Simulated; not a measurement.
**Amorphous carbon (160 atoms): cheaper and dearer calculations compared**

One fixed geometry of amorphous carbon (160 atoms) is solved on a ladder of settings. A setting counts as converged where the r.m.s. difference of forces stays under 1 % of the r.m.s. force.

Calculated with an electronic-structure code; Kohn-Sham DFT, PBE, PAW (set soft_2), plane waves.

This is a report of a sequence of runs, with most program output left out.

## Step 1: Set-up

The cell holds 160 atoms: 160 C. Its edges and angles: a = 9.922 Å, b = 9.922 Å, c = 9.922 Å, α = 90.0°, β = 90.0°, γ = 90.0°. 160 atoms (160 C) placed at random at 3.27 g/cm³, melted at 6000 K for 10 ps at fixed volume with the LCBOP (Los and Fasolino, Phys. Rev. B 68, 024107 (2003)). Quenched from 6000 K to 300 K at 500 K/ps and fixed volume, held 5 ps.

Before any run, some limits are plain. The quench rate of 500 K/ps is orders of magnitude faster than experiment, which tends to freeze in extra defects. The starting topology of bonds comes from the classical model, and needn't be the one that DFT or experiment would give.

## Step 2: Plane-wave single point

This run is the reference for what follows, at a cutoff of 420 eV.

Contents of input.yaml:

```yaml
crystal:
  lattice:
    - [9.922, 0.0, 0.0]
    - [0.0, 9.922, 0.0]
    - [0.0, 0.0, 9.922]
  atoms:
    - { symbol: C, position: [0.70832, 0.25734, 0.82132] }
    - { symbol: C, position: [0.81536, 0.03049, 0.67038] }
    - { symbol: C, position: [0.52082, 0.88995, 0.1389] }
    - { symbol: C, position: [0.41885, 0.91641, 0.72196] }
    - { symbol: C, position: [0.1552, 0.05634, 0.7238] }
    - { symbol: C, position: [0.78208, 0.56101, 0.47636] }
    - { symbol: C, position: [0.42465, 0.5318, 0.69373] }
    - { symbol: C, position: [0.2633, 0.44886, 0.8456] }
    - { symbol: C, position: [0.29544, 0.27722, 0.69285] }
    - { symbol: C, position: [0.13503, 0.81277, 0.02458] }
    - { symbol: C, position: [0.55935, 0.07151, 0.99869] }
    - { symbol: C, position: [0.43462, 0.76068, 0.42333] }
    - { symbol: C, position: [0.28331, 0.97926, 0.24143] }
    - { symbol: C, position: [0.84221, 0.36835, 0.28238] }
    - { symbol: C, position: [0.60465, 0.39202, 0.34864] }
    - { symbol: C, position: [0.13905, 0.14254, 0.47236] }
    - { symbol: C, position: [0.42084, 0.67194, 0.74999] }
    - { symbol: C, position: [0.87936, 0.79036, 0.92166] }
    - { symbol: C, position: [0.11358, 0.01475, 0.94429] }
    - { symbol: C, position: [0.49862, 0.03259, 0.51893] }
    - { symbol: C, position: [0.44007, 0.5515, 0.30667] }
    - { symbol: C, position: [0.63809, 0.14049, 0.78489] }
    - { symbol: C, position: [0.81788, 0.59801, 0.24116] }
    - { symbol: C, position: [0.70497, 0.34142, 0.2715] }
    - { symbol: C, position: [0.87283, 0.67505, 0.49466] }
    - { symbol: C, position: [0.30116, 0.20806, 0.31915] }
    - { symbol: C, position: [0.66795, 0.60598, 0.92412] }
    - { symbol: C, position: [0.54962, 0.75758, 0.16834] }
    - { symbol: C, position: [0.43656, 0.23532, 0.28666] }
    - { symbol: C, position: [0.65193, 0.25704, 0.17696] }
    - { symbol: C, position: [0.94952, 0.18246, 0.99122] }
    - { symbol: C, position: [0.14434, 0.31595, 0.0367] }
    [... 122 atom lines left out ...]
    - { symbol: C, position: [0.56426, 0.80596, 0.40029] }
    - { symbol: C, position: [0.90044, 0.0263, 0.23355] }
    - { symbol: C, position: [0.28206, 0.29746, 0.06281] }
    - { symbol: C, position: [0.47105, 0.1659, 0.05387] }
    - { symbol: C, position: [0.06301, 0.24804, 0.94756] }
    - { symbol: C, position: [0.97837, 0.83573, 0.673] }
kpoints:
  mp_grid: { grid: [2, 2, 2] }
hamiltonian:
  xc: pbe
scf:
  occupations: { method: gaussian, width: 0.05 }
output:
  forces: true
  stress: true
  populations: true
  dos:
    method: { smearing: { sigma: 0.1 } }
    de: 0.1
    projected: { site_lists: { C: [C] } }
  eigenvalues: true
  write_density: true
  write_potential: true
  volumetric_format: npy
  elf: true
```

On the command line:

```bash
$ dft run input.yaml --threads 4 --pin off --max-ram 8192MiB --backend cpu --events-out ev --progress --plain --runs-dir out
```

Elapsed: 3.5 min, on 4 threads of Arm Neoverse V2, shared host; peak memory 5.9 GiB.

The program notes that it cut back its work space to fit the memory limit.

The run gave:

```
free energy                             : -39969.0997 eV
free energy per atom                    : -249.8069 eV/atom
SCF cycles                              : 9
pressure                                : 61.17 GPa
r.m.s. force component                  : 1.421 eV/Å
longest force                           : 4.896 eV/Å
Fermi energy                            : 12.35 eV
levels partly filled by over 2 per cent : 21
spilling of the projection              : 0.006912
```

The r.m.s. force component of 1.4 eV/Å and the pressure of 61 GPa set the scale for the differences below.

## Step 3: Dispersion D4

Semilocal functionals miss long-range dispersion, so a term for it is added. Such a term doesn't depend on the density, so the levels stay.

This step: Kohn-Sham DFT, PBE+D4, PAW (set soft_2), plane waves.

input.yaml, the sections that differ from step 2:

```yaml
hamiltonian:
  xc: pbe
  dispersion: d4
output:
  forces: true
  stress: true
  populations: true
  dos:
    method: { smearing: { sigma: 0.08 } }
    de: 0.1
    projected: { site_lists: { C: [C] } }
  eigenvalues: true
# crystal, kpoints, scf: as in step 2
```

Elapsed: 3.5 min, on 4 threads; peak memory 5.9 GiB; 14 min of CPU time.

The program notes that the dispersion model switches parameters near this geometry.

Forces differ from the reference by 98 meV/Å r.m.s., 6.9 % of their size; the pressure by -1.9 GPa. The program warns that the dispersion model switches parameters near this geometry, so part of the change in forces and pressure may be an artefact.

## Step 4: Functional PBEsol

PBEsol restores the gradient expansion of exchange for slowly varying densities and usually gives shorter bonds in solids than PBE.

This step: Kohn-Sham DFT, PBEsol, PAW (set soft_2), plane waves.

input.yaml: that of step 3 with these lines changed.

```diff
@@ -10,4 +10,3 @@
 hamiltonian:
-  xc: pbe
-  dispersion: d4
+  xc: pbesol
 scf:
```

Elapsed: 3.4 min, on 4 threads; peak memory 5.9 GiB.

Forces differ from the reference by 35 meV/Å r.m.s., 2.4 % of their size; the pressure by -5.8 GPa.

## Step 5: Cutoff 300 eV

The basis is cut, and this run measures the price in accuracy. It goes from 420 to 300 eV.

This step: Kohn-Sham DFT, PBE, PAW (set soft_2), plane waves.

input.yaml, the sections that differ from step 4:

```yaml
hamiltonian:
  xc: pbe
output:
  forces: true
  stress: true
  populations: true
  dos:
    method: { smearing: { sigma: 0.1 } }
    de: 0.1
    projected: { site_lists: { C: [C] } }
  eigenvalues: true
basis:
  ecutwfc: "300 eV"
# crystal, kpoints, scf: as in step 4
```

The job ended after 2.2 min (4 threads; peak memory 6 GiB; 8.9 min of CPU time).

The program notes that the cutoff lies under the one recommended for these potentials.

Forces differ from the reference by 63 meV/Å r.m.s., 4.5 % of their size, over a tolerance of 1 %; the energy by +128 meV/atom and the pressure by +3.3 GPa. The setting is coarser than the default on purpose.

## Step 6: Functional revPBE

This functional strengthens the gradient correction of exchange, which tends to weaken binding against PBE.

This step: Kohn-Sham DFT, revPBE, PAW (set soft_2), plane waves.

input.yaml, the sections that differ from step 5:

```yaml
hamiltonian:
  xc: revpbe
output:
  forces: true
  stress: true
  populations: intrinsic
  dos:
    method: { smearing: { sigma: 0.08 } }
    de: 0.1
    projected: { site_lists: { C: [C] } }
  eigenvalues: true
# crystal, kpoints, scf: as in step 5
# basis: removed
```

It took 3.4 min on 4 threads; peak memory 5.9 GiB; 13 min of CPU time.

Forces differ from the reference by 23 meV/Å r.m.s., 1.6 % of their size; the pressure by +4.4 GPa.

## Step 7: Cost against change

Each row is set against the plane-wave reference (Kohn-Sham DFT, PBE, PAW (set soft_2), plane waves; r.m.s. force component 1.42 eV/Å). Energies are set beside the reference only for runs with its functional, potentials and electron count. The program adds a Pulay correction for the finite basis to its stress, so pressure follows the cutoff otherwise than in a code without one. Times are for 4 threads of Arm Neoverse V2, shared host. The reference's time includes ELF and grids, which some other runs skip.

```
              run  Δ force, r.m.s. (meV/Å)  share of r.m.s. force (%)  Δ energy (meV/atom)  Δ pressure (GPa)  cycles     time  host memory (GiB)
        reference                        -                          -                    -                 -       9  3.5 min                5.9
  dispersion D4 ‡                     97.8                       6.88                    -             -1.90       9  3.5 min                5.9
functional PBEsol                     34.6                       2.44                    -             -5.80      10  3.4 min                5.9
    cutoff 300 eV                     63.4                       4.46                  128              3.27       9  2.2 min                6.0
functional revPBE                     22.9                       1.61                    -              4.35       9  3.4 min                5.9
```

‡ The program warns that the dispersion model switches parameters near this geometry, so part of these differences may be an artefact.

## Step 8: What the reference run shows

With the settings judged, the reference run is read for its physics.

Neighbours are counted within 1.85 Å (C-C).

Length of the force by element and coordination:

```
element  coordination  atoms  mean length of the force (eV/Å)  spread  least  most
      C           all    160                             2.26   0.985  0.206  4.90
      C             3    150                             2.28   0.996  0.206  4.90
      C             4     10                             1.84   0.684  0.873  3.54
```

The mean of these charges, 0.028 e, is only the charge that the projection spills.

Löwdin charges by element and coordination (they lack the spilled electrons, 0.028 e an atom on average):

```
element  coordination  atoms  mean charge (e)  spread    least    most
      C           all    160           0.0276  0.0231  -0.0474  0.0803
      C             3    150           0.0267  0.0234  -0.0474  0.0803
      C             4     10           0.0425  0.0104   0.0247  0.0576
```

Density of states as counts of states in windows of 1 eV (from the Fermi level), total and the larger projections:

```
from (eV)  to (eV)  total   C p   C s
      -18      -17   24.0   9.7  14.1
      -17      -16   23.0  10.3  12.6
      -16      -15   23.8  11.9  11.7
      -15      -14   24.9  14.1  10.6
      -14      -13   24.5  15.6   8.8
      -13      -12   27.4  19.3   7.9
      -12      -11   29.8  23.0   6.6
      -11      -10   35.4  29.6   5.6
      -10       -9   40.1  35.0   4.9
       -9       -8   43.9  39.5   4.2
       -8       -7   49.6  45.8   3.7
       -7       -6   47.3  44.4   2.7
       -6       -5   39.5  37.5   1.9
       -5       -4   28.8  27.2   1.4
       -4       -3   27.4  25.8   1.4
       -3       -2   26.7  25.0   1.5
       -2       -1   29.1  27.2   1.6
       -1        0   29.0  26.9   1.6
        0        1   28.9  26.7   1.6
        1        2   27.0  24.8   1.6
        2        3   27.2  24.5   1.8
        3        4   26.1  23.2   1.8
        4        5   20.8  18.1   1.6
```

Between -23 and -18 eV lie 65 more states.

The levels nearest the highest filled one (over half full), pooled over k-points and spins:

```
level less the highest filled one (eV)  occupation
                               -0.0316        1.74
                                -0.031        1.73
                               -0.0299        1.72
                               -0.0239        1.64
                               -0.0184        1.55
                                     0        1.18
                                0.0127       0.899
                                0.0308       0.523
                                0.0325       0.491
                                0.0406       0.359
                                0.0507       0.229
                                0.0554       0.182
```

Electrostatic potential energy in the ac plane at fractional y = 0.015, with atoms of C within 0.2 Å of it. With pseudopotentials it is smooth inside the atoms' cores, unlike the true potential.

Ten even steps from '_' (-53 eV) to '@' (14 eV), each cell a mean:
```
%%##::__--%%@@@@@@@@@@@@@@@@##**##%%@@@@##::__--****##%%
++**::__::##@@@@@@@@@@@@@@@@@@@@@@@@@@@@@@##**##++==++**
..++**++******%%@@@@@@@@@@@@@@@@@@@@@@@@@@@@@@@@%%##**::
--##%%%%##++++%%@@@@@@@@@@@@@@@@@@@@@@%%%%@@@@@@@@@@##==
%%@@@@@@%%##%%@@@@@@@@@@@@@@@@@@@@@@##----##@@@@@@@@@@%%
@@@@@@##++**%%@@@@@@@@@@@@@@@@@@@@@@++____==%%@@@@@@@@@@
@@@@%%++::==%%@@@@@@@@@@##**##@@@@@@##----++++==##@@@@@@
@@@@@@##++**%%@@@@@@@@%%==__::##@@@@@@%%%%++____==%%@@@@
@@@@@@@@##++##@@@@@@@@%%==__::##@@@@@@@@@@##--::**@@@@@@
@@@@@@@@%%##%%@@@@@@@@@@##++**%%@@@@@@@@@@%%**++##@@@@@@
@@@@@@@@@@@@@@@@@@@@@@@@##--::++%%@@@@@@@@##::__--%%@@@@
@@@@@@@@@@@@@@@@@@%%++++++..__==%%@@@@@@@@##--__==%%@@@@
@@%%%%%%@@@@@@@@@@++____==++==######%%@@@@@@%%##%%@@@@@@
%%==::++%%@@@@@@@@**..::**%%@@@@%%##%%@@@@@@@@@@%%@@@@@@
##--__--%%@@@@@@@@%%**++##@@@@@@%%%%##%%@@@@@@@@@@@@%%%%
%%##++##@@@@@@@@@@##::..==%%@@@@##--..++%%@@@@@@@@%%####
@@@@@@@@@@@@@@%%##**..__--##******..__--####%%%%%%####%%
@@@@@@@@@@@@##==::++**++##++..::**++==**++::--**--..--%%
%%@@@@@@%%##**==--**%%@@%%**::==##%%%%%%++..::**::__::##
**%%%%%%##++**####%%@@@@@@@@%%%%@@@@@@@@%%**##%%**++****
++**++==**####@@@@@@@@@@@@@@@@@@@@@@@@@@@@@@@@@@@@@@%%**
##++____==%%@@@@@@@@@@@@@@@@@@@@@@@@@@@@@@@@@@@@@@@@@@%%
@@##::..++@@@@@@@@@@@@@@@@@@%%%%%%@@@@%%%%####%%@@@@@@@@
@@%%**++##@@@@@@@@@@@@@@@@%%##++**%%%%%%##::__--%%@@@@@@
```
Columns run along a (9.9 Å; values clipped at the 3rd and 97th percentile), rows up along c (9.9 Å). Atoms in or near the plane, at fractional coordinates: C at (0.82, 0.67), C at (0.11, 0.94), C at (0.50, 0.52), C at (0.79, 0.99), C at (0.48, 0.66), C at (0.39, 0.32), C at (0.38, 0.46), C at (0.10, 0.08), C at (0.82, 0.54), C at (0.71, 0.76), C at (0.64, 0.31), C at (0.90, 0.23).

ELF in the ac plane at fractional y = 0.015, with atoms of C within 0.2 Å of it. It is the smooth field of the valence electrons, not physical close to the nuclei.

Ten even steps from '0' (0.03) to '9' (0.90), each cell a mean:
```
3553552002332599742585279675
6961796211221367520256797698
4885897521100011100013465796
5742566531000000002454112466
6423686410000000025556410135
1246675200123331036217743211
0256676200356664136469856520
0135898401586246314688426510
0113787411366357401246667400
0123666531126998400037998410
0112344445335656420036536630
0111011268678516753125548840
2554200267249858865214688620
5556510046556434577411354323
7546720026996201488620013455
6667511246546523554653112676
3344235689527967841797555786
2001378669868946975995696366
5212589856535756754774696268
6545668986202466411466776798
7976876653000121000123223577
8942663110000011123333211146
4656741001000256555577654112
0489840012212599754697267531
```
Columns run along a (9.9 Å), rows up along c (9.9 Å). Atoms in or near the plane, at fractional coordinates: C at (0.82, 0.67), C at (0.11, 0.94), C at (0.50, 0.52), C at (0.79, 0.99), C at (0.48, 0.66), C at (0.39, 0.32), C at (0.38, 0.46), C at (0.10, 0.08), C at (0.82, 0.54), C at (0.71, 0.76), C at (0.64, 0.31), C at (0.90, 0.23).

Löwdin charges run from -0.05 to +0.08 e, about a mean that is the spilled charge alone. Within 0.4 eV of the Fermi level the largest share is C p (94 % of the projected weight).

## Step 9: Local order

These statistics describe the geometry on which the runs were made.

Density 3.27 g/cm³, 6.105 Å³ an atom.

Pair distribution function in bins of 0.2 Å:

```
r (Å)  total
 1.30   2.08
 1.50   1.69
 1.70   0.00
 1.90   0.00
 2.10   0.10
 2.30   1.77
 2.50   1.72
 2.70   1.08
 2.90   1.02
 3.10   1.12
 3.30   0.96
 3.50   1.02
 3.70   0.98
 3.90   0.79
 4.10   0.84
 4.30   0.97
 4.50   1.02
 4.70   1.02
 4.90   1.06
```

Bonds by pair of elements; cutoffs follow the first minimum of g(r), held within bounds set by covalent radii, and pairs that aren't listed don't count as bonded:

```
pair A-B  cutoff (Å)  bonds  mean length (Å)  spread (Å)  shortest (Å)  B about A  A about B
     C-C        1.85    245             1.41       0.048          1.30       3.06       3.06
```

How many atoms have how many bonded neighbours:

```
element  mean    3   4
      C  3.06  150  10
```

Bond angles, per cent of each kind in bins of 5°:

```
angle (°)  C-C-C
   95–100    1.2
  100–105    3.9
  105–110   11.0
  110–115   24.7
  115–120   23.3
  120–125   17.5
  125–130   10.0
  130–135    5.3
  135–140    2.5
  140–145    0.6
```

Bond angles (no mean is given where the spread exceeds 20°):

```
angle  count  mean (°)  spread (°)
C-C-C    510       118         8.3
```

Bond length by coordination (bonds to H left out):

```
element  coordination  atoms  mean bond length (Å)
      C             3    150                   1.4
      C             4     10                  1.48
```

Rings of the network by King's shortest-path rule, up to 12 atoms, one path for each pair of neighbours; H, halogens, alkali and alkaline-earth atoms are left out, and the last column divides by all other atoms, bonded or not:

```
ring size (atoms)  rings  per network atom
                5      1             0.006
                6     18             0.112
                7      8              0.05
                8     24              0.15
                9     22             0.138
               10     26             0.162
               11     22             0.138
               12      4             0.025
```

With the cutoffs above, 94 % of C atoms have 3 bonded neighbours. The C-C-C angle averages 118° with a spread of 8°. Read as hybridisation, 6 % of the carbon is sp3 and 94 % sp2. Bonds at C atoms with 3 neighbours average 1.40 Å, against 1.48 Å at those with 4. Rings of 10 atoms are the most common (21 % of those counted); sizes run from 5 to 12, where the search stops.

The surroundings of C134, which has 4 bonded neighbours where the commonest count for C is 3, nearest first, numbered as they follow in the input and with coordinates relative to it.

```
atom      x      y      z  distance (Å)  bonds  Löwdin charge (e)     Fx     Fy  Fz (eV/Å)
C134   0.00   0.00   0.00          0.00      4               0.06   1.34  -0.01      -0.36
 C78  -1.39   0.18   0.38          1.46      4               0.04  -1.27  -0.34       1.05
 C48   1.07   0.10   1.00          1.47      3               0.04  -1.25  -2.13       1.25
 C76   0.02  -1.37  -0.54          1.47      3               0.00  -0.01   0.72      -0.02
C128   0.44   0.84  -1.15          1.49      3              -0.02  -2.38  -0.26       1.41
C155  -0.29   0.38  -2.19          2.24      3               0.05  -0.76  -1.51      -1.42
 C17  -1.72  -0.95   1.28          2.35      3               0.05  -0.59  -0.78      -0.78
C146   0.87   1.24   1.83          2.37      3               0.04  -1.81   0.41       1.30
```

The column of bonds counts only the pairs C-C within 1.85 Å; other neighbours, such as metal atoms beside each other in a compound, aren't counted, and periodic images can show an atom twice.

## Step 10: What came out

```json
{"free energy per atom": "-249.8069 eV/atom", "pressure": "61.17 GPa", "r.m.s. force component": "1.421 eV/Å", "wall time of the 5 DFT runs": "16 min"}
```

In words: No finished run tests a higher cutoff or a denser k-mesh on its own, so convergence there is open, and in a cell without a clear gap sampling can be the largest error. Of the numerical variants, cutoff 300 eV (4.5 %) lies over 1 %. Dispersion D4 (6.9 %) is in doubt, since the dispersion model switches parameters near this geometry. Among the changes of functional, dispersion, potentials or spin set against this reference that can be judged, functional PBEsol moves the forces most, by 35 meV/Å r.m.s. (2.4 %). Left aside here: dispersion D4 (98 meV/Å).

21 levels are partly filled, by over 2 % (on the run's k-points): no clear gap opens at this level. Levels of broken or missing bonds inside a gap of the host would look the same. With the cutoffs above, 94 % of C atoms have 3 bonded neighbours. Read as hybridisation, 6 % of the carbon is sp3 and 94 % sp2.

What to keep in mind: The force components of 1.4 eV/Å r.m.s. come partly from thermal motion and partly from the difference between the classical potential and DFT. The stress is far from hydrostatic: its diagonal is 62.9, 61.9, 58.7 GPa, compression counted positive. The pressure of 61 GPa is that of one thermal frame, in which the classical model's bond lengths enter as well as the volume, without the kinetic term.

[Logs are printed without paths, hosts, clocks, repeated set-up lines and the standing remarks that a program may print on its own settings, such as how far it seeks lower states.]

[Hosts, paths, dates, database ids (printed as entryN), source tags and the programs' standing remarks are cut or masked in the printed files.]
